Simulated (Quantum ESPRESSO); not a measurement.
# HfS2 (P-3m1): potentials for phonons, part 2 of 3

Wanted: the same phonon run on HfS2 (P-3m1) at several levels.

Quantum ESPRESSO 7.5; DFT LDA, scalar-relativistic, plane waves, PseudoDojo norm-conserving pseudopotentials.

So far. Step 2 (A probe with smearing): A gap of 1.1 eV opens on this mesh, so the crystal is taken as an insulator; the start stands at -4.5 GPa. Step 4 (Self-consistent run for the response): The cell stands at -0.0077 GPa, close enough for phonons.

### 5. Zone-centre response

At q = 0 one unit cell holds all displacements; symmetry groups them into irreducible representations that are solved one by one. The response to a field gives ε∞ and the Born charges, which polar modes need.

File ph.in:

```
phonons
 &inputph
    prefix='x',
    outdir='./tmp',
    fildyn='g.dyn',
    tr2_ph=1.0d-18,
    epsil=.true.,
 /
0.000000000000 0.000000000000 0.000000000000
```

Launch:

```bash
$ OMP_NUM_THREADS=1 mpirun -n 4 ph.x -nk 4 -in ph.in > ph.out
```

The program printed:

```text
[banners, grids, parts of the stress and lines that vanish by symmetry left out]
[banner, memory and clock lines left out]
Program PHONON v.7.5

     ./tmp/x.save/

     IMPORTANT: XC functional enforced from input :
     Exchange-correlation= PW
                           (   1   4   0   0   0   0   0)
     Any further DFT definition will be discarded
     Please, verify this is what you really want

     G-vector sticks info

     Reading collected, re-writing distributed wavefunctions in ./tmp/

     Number and degeneracy of irreps per q-point
       N         xq(1)         xq(2)         xq(3)   N irreps
       1   0.000000000   0.000000000   0.000000000       6
        1   2   1   1   2   2

     Calculation of q =    0.0000000   0.0000000   0.0000000

     phonons

     bravais-lattice index     =            4
     lattice parameter (alat)  =       6.7074  a.u.
     unit-cell volume          =     417.8457 (a.u.)^3
     number of atoms/cell      =            3
     number of atomic types    =            2
     kinetic-energy cut-off    =      58.0000  Ry
     charge density cut-off    =     232.0000  Ry
     convergence threshold     =      1.0E-18
     beta                      =       0.7000
     number of iterations used =            4
     Exchange-correlation= PW
                           (   1   4   0   0   0   0   0)

     celldm(1)=    6.70741  celldm(2)=    0.00000  celldm(3)=    1.59890
     celldm(4)=    0.00000  celldm(5)=    0.00000  celldm(6)=    0.00000

     crystal axes: (cart. coord. in units of alat)
               a(1) = (  1.0000  0.0000  0.0000 )
               a(2) = ( -0.5000  0.8660  0.0000 )
               a(3) = (  0.0000  0.0000  1.5989 )

     reciprocal axes: (cart. coord. in units 2 pi/alat)
               b(1) = (  1.0000  0.5774 -0.0000 )
               b(2) = (  0.0000  1.1547  0.0000 )
               b(3) = (  0.0000 -0.0000  0.6254 )

     Atoms inside the unit cell:

     Cartesian axes

     site n.  atom      mass           positions (alat units)
        1  Hf    178.4900   tau(    1) = (    0.00000    0.00000    0.00000  )
        2  S      32.0600   tau(    2) = (    0.50000    0.28868    1.19274  )
        3  S      32.0600   tau(    3) = (   -0.00000    0.57735    0.40616  )

     Computing dynamical matrix for
                    q = (   0.0000000   0.0000000   0.0000000 )

     13 Sym.Ops. (with q -> -q+G )

     G cutoff =  264.3857  (  24915 G-vectors)     FFT grid: ( 36, 36, 54)
     number of k points=    62
                       cart. coord. in units 2pi/alat
        k(    1) = (   0.0000000   0.0000000   0.0000000), wk =   0.0041152
        k(    2) = (   0.0000000   0.0000000   0.1042385), wk =   0.0082305
        k(    3) = (   0.0000000   0.0000000   0.2084769), wk =   0.0082305
        [... further k-points left out ...]

     PseudoPot. # 1 for Hf read from file:
     ./pseudo/Hf.upf
     Pseudo is Norm-conserving + core correction, Zval = 12.0
     Using radial grid of 1618 points,  8 beta functions with:
                l(1) =   0
                l(2) =   0
                l(3) =   1
                l(4) =   1
                l(5) =   2
                l(6) =   2
                l(7) =   3
                l(8) =   3

     PseudoPot. # 2 for S  read from file:
     ./pseudo/S.upf
     Pseudo is Norm-conserving + core correction, Zval =  6.0
     Using radial grid of 1132 points,  6 beta functions with:
                l(1) =   0
                l(2) =   0
                l(3) =   1
                l(4) =   1
                l(5) =   2
                l(6) =   2

     Mode symmetry, D_3d (-3m)  point group:

     Electric field:
     Dielectric constant
     Born effective charges as d Force / d E

     Atomic displacements:
     There are    6 irreducible representations

     Representation     1      1 modes -  To be done

     Representation     2      2 modes -  To be done

     Representation     3      1 modes -  To be done

     Representation     4      1 modes -  To be done

     Representation     5      2 modes -  To be done

     Representation     6      2 modes -  To be done

     Alpha used in Ewald sum =   2.2000

     Electric Fields Calculation

      iter #   1   av.it.:  10.1
      thresh= 1.000E-02 alpha_mix =  0.700 |ddv_scf|^2 =  6.500E-06

      iter #   2   av.it.:  15.8
      thresh= 2.550E-04 alpha_mix =  0.700 |ddv_scf|^2 =  1.369E-05

      iter #   3   av.it.:  12.9
      thresh= 3.700E-04 alpha_mix =  0.700 |ddv_scf|^2 =  1.887E-08

      iter #   4   av.it.:  16.8
      thresh= 1.374E-05 alpha_mix =  0.700 |ddv_scf|^2 =  3.764E-10

      iter #   5   av.it.:  16.6
      thresh= 1.940E-06 alpha_mix =  0.700 |ddv_scf|^2 =  1.207E-11

      iter #   6   av.it.:  16.8
      thresh= 3.474E-07 alpha_mix =  0.700 |ddv_scf|^2 =  5.182E-13

      iter #   7   av.it.:  15.6
      thresh= 7.198E-08 alpha_mix =  0.700 |ddv_scf|^2 =  2.795E-14

      iter #   8   av.it.:  16.0
      thresh= 1.672E-08 alpha_mix =  0.700 |ddv_scf|^2 =  2.466E-16

      iter #   9   av.it.:  17.1
      thresh= 1.570E-09 alpha_mix =  0.700 |ddv_scf|^2 =  1.484E-17

      iter #  10   av.it.:  17.1
      thresh= 3.853E-10 alpha_mix =  0.700 |ddv_scf|^2 =  8.632E-19

     End of electric fields calculation

          Dielectric constant in cartesian axis

          (      12.757825872       0.000000000       0.000000000 )
          (       0.000000000      12.757825872      -0.000000000 )
          (       0.000000000       0.000000000       6.709354544 )

          Effective charges (d Force / dE) in cartesian axis without acoustic sum rule applied (asr)

           atom    1  Hf    Mean Z*:        5.40745
      Ex  (        7.04149       -0.00000        0.00000 )
      Ey  (       -0.00000        7.04149        0.00000 )
      Ez  (        0.00000        0.00000        2.13937 )
           atom    2  S     Mean Z*:       -2.73711
      Ex  (       -3.57040        0.00000        0.00000 )
      Ey  (        0.00000       -3.57040       -0.00000 )
      Ez  (       -0.00000       -0.00000       -1.07054 )
           atom    3  S     Mean Z*:       -2.73711
      Ex  (       -3.57040        0.00000        0.00000 )
      Ey  (        0.00000       -3.57040       -0.00000 )
      Ez  (        0.00000       -0.00000       -1.07054 )

          Effective charges Sum: Mean:       -0.06678
             -0.09930        0.00000       -0.00000
              0.00000       -0.09930        0.00000
              0.00000       -0.00000       -0.00172

          Effective charges (d Force / dE) in cartesian axis with asr applied:
           atom    1  Hf    Mean Z*:        5.42971
      E*x (        7.07459       -0.00000        0.00000 )
      E*y (       -0.00000        7.07459        0.00000 )
      E*z (        0.00000        0.00000        2.13994 )
           atom    2  S     Mean Z*:       -2.71485
      E*x (       -3.53730        0.00000        0.00000 )
      E*y (        0.00000       -3.53730        0.00000 )
      E*z (       -0.00000       -0.00000       -1.06997 )
           atom    3  S     Mean Z*:       -2.71485
      E*x (       -3.53730        0.00000        0.00000 )
      E*y (        0.00000       -3.53730       -0.00000 )
      E*z (        0.00000       -0.00000       -1.06997 )

     Representation #   1 mode #   1

     Self-consistent Calculation

      iter #   1   av.it.:   9.3
      thresh= 1.000E-02 alpha_mix =  0.700 |ddv_scf|^2 =  4.327E-05

      iter #   2   av.it.:  15.0
      thresh= 6.578E-04 alpha_mix =  0.700 |ddv_scf|^2 =  1.551E-04

      iter #   3   av.it.:  13.7
      thresh= 1.245E-03 alpha_mix =  0.700 |ddv_scf|^2 =  3.138E-07

      iter #   4   av.it.:  14.6
      thresh= 5.602E-05 alpha_mix =  0.700 |ddv_scf|^2 =  9.556E-10

[...]
End of self-consistent calculation

     Convergence has been achieved

     Representation #   2 modes #   2   3

     Self-consistent Calculation

[...]
End of self-consistent calculation

     Convergence has been achieved

     Representation #   3 mode #   4

     Self-consistent Calculation

[...]
End of self-consistent calculation

     Convergence has been achieved

     Representation #   4 mode #   5

     Self-consistent Calculation

[...]
End of self-consistent calculation

     Convergence has been achieved

     Representation #   5 modes #   6   7

     Self-consistent Calculation

[...]
End of self-consistent calculation

     Convergence has been achieved

     Representation #   6 modes #   8   9

     Self-consistent Calculation

[...]
iter #   2   av.it.:  16.4
      thresh= 1.187E-04 alpha_mix =  0.700 |ddv_scf|^2 =  1.428E-07

      iter #   3   av.it.:  16.5
      thresh= 3.779E-05 alpha_mix =  0.700 |ddv_scf|^2 =  1.015E-09

      iter #   4   av.it.:  16.5
      thresh= 3.186E-06 alpha_mix =  0.700 |ddv_scf|^2 =  2.893E-11

      iter #   5   av.it.:  16.5
      thresh= 5.378E-07 alpha_mix =  0.700 |ddv_scf|^2 =  1.516E-13

      iter #   6   av.it.:  16.6
      thresh= 3.893E-08 alpha_mix =  0.700 |ddv_scf|^2 =  8.797E-16

      iter #   7   av.it.:  16.2
      thresh= 2.966E-09 alpha_mix =  0.700 |ddv_scf|^2 =  2.647E-17

      iter #   8   av.it.:  16.4
      thresh= 5.145E-10 alpha_mix =  0.700 |ddv_scf|^2 =  4.203E-19

     End of self-consistent calculation

     Convergence has been achieved

     Number of q in the star =    1
     List of q in the star:
          1   0.000000000   0.000000000   0.000000000

          Dielectric constant in cartesian axis

          (      12.757825872       0.000000000       0.000000000 )
          (       0.000000000      12.757825872      -0.000000000 )
          (       0.000000000       0.000000000       6.709354544 )

          Effective charges (d Force / dE) in cartesian axis without acoustic sum rule applied (asr)

           atom    1  Hf    Mean Z*:        5.40745
      Ex  (        7.04149       -0.00000        0.00000 )
      Ey  (       -0.00000        7.04149        0.00000 )
      Ez  (        0.00000        0.00000        2.13937 )
           atom    2  S     Mean Z*:       -2.73711
      Ex  (       -3.57040        0.00000        0.00000 )
      Ey  (        0.00000       -3.57040       -0.00000 )
      Ez  (       -0.00000       -0.00000       -1.07054 )
           atom    3  S     Mean Z*:       -2.73711
      Ex  (       -3.57040        0.00000        0.00000 )
      Ey  (        0.00000       -3.57040       -0.00000 )
      Ez  (        0.00000       -0.00000       -1.07054 )

          Effective charges Sum: Mean:       -0.06678
             -0.09930        0.00000       -0.00000
              0.00000       -0.09930        0.00000
              0.00000       -0.00000       -0.00172

          Effective charges (d Force / dE) in cartesian axis with asr applied:
           atom    1  Hf    Mean Z*:        5.42971
      E*x (        7.07459       -0.00000        0.00000 )
      E*y (       -0.00000        7.07459        0.00000 )
      E*z (        0.00000        0.00000        2.13994 )
           atom    2  S     Mean Z*:       -2.71485
      E*x (       -3.53730        0.00000        0.00000 )
      E*y (        0.00000       -3.53730        0.00000 )
      E*z (       -0.00000       -0.00000       -1.06997 )
           atom    3  S     Mean Z*:       -2.71485
      E*x (       -3.53730        0.00000        0.00000 )
      E*y (        0.00000       -3.53730       -0.00000 )
      E*z (        0.00000       -0.00000       -1.06997 )

     Diagonalizing the dynamical matrix

     q = (    0.000000000   0.000000000   0.000000000 )

 **************************************************************************
     freq (    1) =       0.003719 [THz] =       0.124041 [cm-1]
     freq (    2) =       0.014923 [THz] =       0.497782 [cm-1]
     freq (    3) =       0.014923 [THz] =       0.497782 [cm-1]
     freq (    4) =       4.638546 [THz] =     154.725230 [cm-1]
     freq (    5) =       4.638546 [THz] =     154.725230 [cm-1]
     freq (    6) =       7.944482 [THz] =     264.999385 [cm-1]
     freq (    7) =       7.944482 [THz] =     264.999385 [cm-1]
     freq (    8) =       9.254283 [THz] =     308.689643 [cm-1]
     freq (    9) =      10.036363 [THz] =     334.777027 [cm-1]
 **************************************************************************

     Mode symmetry, D_3d (-3m)  point group:

     freq (   1-   1) =          0.1  [cm-1]   --> A_2u L_2'       I
     freq (   2-   3) =          0.5  [cm-1]   --> E_u  L_3'       I
     freq (   4-   5) =        154.7  [cm-1]   --> E_u  L_3'       I
     freq (   6-   7) =        265.0  [cm-1]   --> E_g  L_3        R
     freq (   8-   8) =        308.7  [cm-1]   --> A_2u L_2'       I
     freq (   9-   9) =        334.8  [cm-1]   --> A_1g L_1        R
```

The job ended after 7.5 min (4 MPI ranks of Arm Neoverse V2, shared host; 30 min of CPU time).

Numbers from this step:

```
miss of the charge sum rule                                       : 0.09931 e
largest acoustic frequency at the zone centre before the sum rule : 0.5 cm⁻¹
highest optical zone-centre mode (no LO-TO term)                  : 334.8 cm⁻¹
lowest optical zone-centre mode                                   : 154.7 cm⁻¹
mean high-frequency dielectric constant                           : 10.74
largest Born charge in size (third of the trace)                  : 5.407 e
```

Born charge (rows field, columns displacement), before the sum rule (e), principal values of the symmetric part by kind of site:

| atom | atoms with these values | low | middle | high | mean |
| --- | --- | --- | --- | --- | --- |
| Hf1 | 1 | 2.14 | 7.04 | 7.04 | 5.41 |
| S2 | 2 | -3.57 | -3.57 | -1.07 | -2.74 |

In full for Hf1:

```
7.04 0.00 0.00
0.00 7.04 0.00
0.00 0.00 2.14
```

High-frequency dielectric tensor:

```
12.76  0.00  0.00
 0.00 12.76  0.00
 0.00  0.00  6.71
```

The acoustic modes at Γ come out as far as 0.5 cm⁻¹ from zero, where they should vanish, a small numerical error; the Born charges miss their sum rule by 0.099 e, too much: mesh or cutoff is short for the field response.

### 6. Zone-centre analysis

A rigid shift of the crystal must cost nothing, but grids and finite bases break this; the acoustic sum rule is imposed before the matrix is diagonalised again. With Born charges the intensities follow, and the static dielectric tensor.

File dynmat.in:

```
 &input
    fildyn='g.dyn',
    asr='crystal',
    fileig='dynmat.eig',
    lperm=.true.,
 /
```

Launch:

```bash
$ dynmat.x -in dynmat.in > dynmat.out
```

The program printed:

```text
[banner, memory and clock lines left out]
Program DYNMAT v.7.5

     Reading Dynamical Matrix from file g.dyn
     ...Force constants read
     ...epsilon and Z* read
     Acoustic Sum Rule: || Z*(ASR) - Z*(orig)|| =    8.108823E-02
     Acoustic Sum Rule: ||dyn(ASR) - dyn(orig)||=    5.269303E-06
     A direction for q was not specified:TO-LO splitting will be absent

     Polarizability (A^3 units)
     multiply by 0.235448 for Clausius-Mossotti correction
        57.934395    0.000000    0.000000
         0.000000   57.934395    0.000000
         0.000000   -0.000000   28.131732

     IR activities are in (D/A)^2/amu units

# mode   [cm-1]    [THz]      IR
    1     -0.00   -0.0000    0.0000
    2      0.00    0.0000    0.0000
    3      0.00    0.0000    0.0000
    4    154.73    4.6386   24.4778
    5    154.73    4.6386   24.4778
    6    265.00    7.9445    0.0000
    7    265.00    7.9445    0.0000
    8    308.69    9.2543    2.2396
    9    334.78   10.0364    0.0000

Electronic dielectric permittivity tensor (relative, adimensional)
        12.757826    0.000000    0.000000
         0.000000   12.757826    0.000000
         0.000000   -0.000000    6.709355

 ... with zone-center polar mode contributions
        47.976611    0.000000   -0.000000
         0.000000   47.976611   -0.000000
        -0.000000   -0.000000    7.518941

[end of the log left out, with the tail of the file of modes that dynmat.x writes under the same name]
```

It took 0.47 s on 1 thread.

Read from the output:

| Quantity | Value |
| --- | --- |
| mean static dielectric constant | 34.49 |

Unit eigenvectors of the mass-weighted matrix after the sum rule; no LO-TO term. The modes at Γ (shares of kinetic energy by element, %):

```
mode  frequency (cm⁻¹)  symmetry  Hf %  S %
   1               0.0  acoustic    74   26
   2               0.0  acoustic    74   26
   3               0.0  acoustic    74   26
   4             154.7        Eu    26   74
   5             154.7        Eu    26   74
   6             265.0        Eg     0  100
   7             265.0        Eg     0  100
   8             308.7       A2u    26   74
   9             334.8       A1g     0  100
```

Displacements in mode 4 (154.7 cm⁻¹), the largest set to 1:
```
Hf1  0.16 -0.36  0.00
S2  -0.45  1.00  0.00
S3  -0.45  1.00  0.00
```

Displacements in mode 8 (308.7 cm⁻¹), the largest set to 1:
```
Hf1  0.00  0.00 -0.36
S2   0.00  0.00  1.00
S3   0.00  0.00  1.00
```

Degenerate modes summed, no LO-TO term. Infrared lines, with heights relative to the strongest:

```csv
position (cm⁻¹),lines merged,label,"IR intensity, relative"
155,2,Eu,100
265,2,Eg,0.0
309,1,A2u,4.6
335,1,A1g,0.0
```

Static dielectric tensor (ions relaxed, fixed cell):

```
47.98  0.00  0.00
 0.00 47.98  0.00
 0.00  0.00  7.52
```

The rule moves no optical mode by more than 0.1 cm⁻¹.

### 7. The LO-TO splitting (1 0 0)

A longitudinal polar mode sets up a macroscopic field that stiffens it; the term hangs on the direction from which q goes to zero.

File dynmat.in:

```
 &input
    fildyn='g.dyn',
    asr='crystal',
    fileig='dynmat.eig',
    q(1)=1.0,
    q(2)=0.0,
    q(3)=0.0,
 /
```

Launch:

```bash
$ dynmat.x -in dynmat.in > dynmat.out
```

The program printed:

```text
[banner, memory and clock lines left out]
Program DYNMAT v.7.5

     Reading Dynamical Matrix from file g.dyn
     ...Force constants read
     ...epsilon and Z* read
     Acoustic Sum Rule: || Z*(ASR) - Z*(orig)|| =    8.108823E-02
     Acoustic Sum Rule: ||dyn(ASR) - dyn(orig)||=    5.269303E-06

     Polarizability (A^3 units)
     multiply by 0.235448 for Clausius-Mossotti correction
        57.934395    0.000000    0.000000
         0.000000   57.934395    0.000000
         0.000000   -0.000000   28.131732

     IR activities are in (D/A)^2/amu units

# mode   [cm-1]    [THz]      IR
    1     -0.00   -0.0000    0.0000
    2     -0.00   -0.0000    0.0000
    3      0.00    0.0000    0.0000
    4    154.73    4.6386   24.4778
    5    265.00    7.9445    0.0000
    6    265.00    7.9445    0.0000
    7    300.05    8.9953   24.4778
    8    308.69    9.2543    2.2396
    9    334.78   10.0364    0.0000

[end of the log left out, with the tail of the file of modes that dynmat.x writes under the same name]
```

The job ended after 0.46 s (1 thread).

Numbers from this step:

- highest mode moved by the LO-TO term: 300.1 cm⁻¹

Zone-centre frequencies as printed; negative means imaginary. Modes:

| mode | frequency (cm⁻¹) |
| --- | --- |
| 1 | 0 |
| 2 | 0 |
| 3 | 0 |
| 4 | 154.7 |
| 5 | 265 |
| 6 | 265 |
| 7 | 300.1 |
| 8 | 308.7 |
| 9 | 334.8 |

The field moves one mode, from 155 to 300 cm⁻¹; the others stay.

### 8. The LO-TO splitting (0 0 1)

File dynmat.in:

```
 &input
    fildyn='g.dyn',
    asr='crystal',
    fileig='dynmat.eig',
    q(1)=0.0,
    q(2)=0.0,
    q(3)=1.0,
 /
```

Launch:

```bash
$ dynmat.x -in dynmat.in > dynmat.out
```

The program printed:

```text
[banners, grids, parts of the stress and lines that vanish by symmetry left out]
[banner, memory and clock lines left out]
Program DYNMAT v.7.5

     Reading Dynamical Matrix from file g.dyn
     ...Force constants read
     ...epsilon and Z* read
     Acoustic Sum Rule: || Z*(ASR) - Z*(orig)|| =    8.108823E-02
     Acoustic Sum Rule: ||dyn(ASR) - dyn(orig)||=    5.269303E-06

     Polarizability (A^3 units)
     multiply by 0.235448 for Clausius-Mossotti correction
        57.934395    0.000000    0.000000
         0.000000   57.934395    0.000000
         0.000000   -0.000000   28.131732

     IR activities are in (D/A)^2/amu units

# mode   [cm-1]    [THz]      IR
    1     -0.00   -0.0000    0.0000
    2      0.00    0.0000    0.0000
[...]
8    326.78    9.7967    2.2396
    9    334.78   10.0364    0.0000

[end of the log left out, with the tail of the file of modes that dynmat.x writes under the same name]
```

The job ended after 0.46 s (1 thread).

Numbers from this step:

```
highest mode moved by the LO-TO term : 326.8 cm⁻¹
```

Zone-centre frequencies as printed; negative means imaginary. Modes:

```
mode  frequency (cm⁻¹)
   1                 0
   2                 0
   3                 0
   4             154.7
   5             154.7
   6               265
   7               265
   8             326.8
   9             334.8
```

The field moves one mode, from 309 to 327 cm⁻¹; the others stay.

(Part 2 of 3 ends here.)

[Host names and launcher messages were left out of these logs when they were recorded.]

[Logs are printed without paths, hosts, clocks, repeated set-up lines and the standing remarks that a program may print on its own settings, such as how far it seeks lower states.]

[Hosts, paths, dates, database ids (printed as entryN), source tags and the programs' standing remarks are cut or masked in the printed files.]
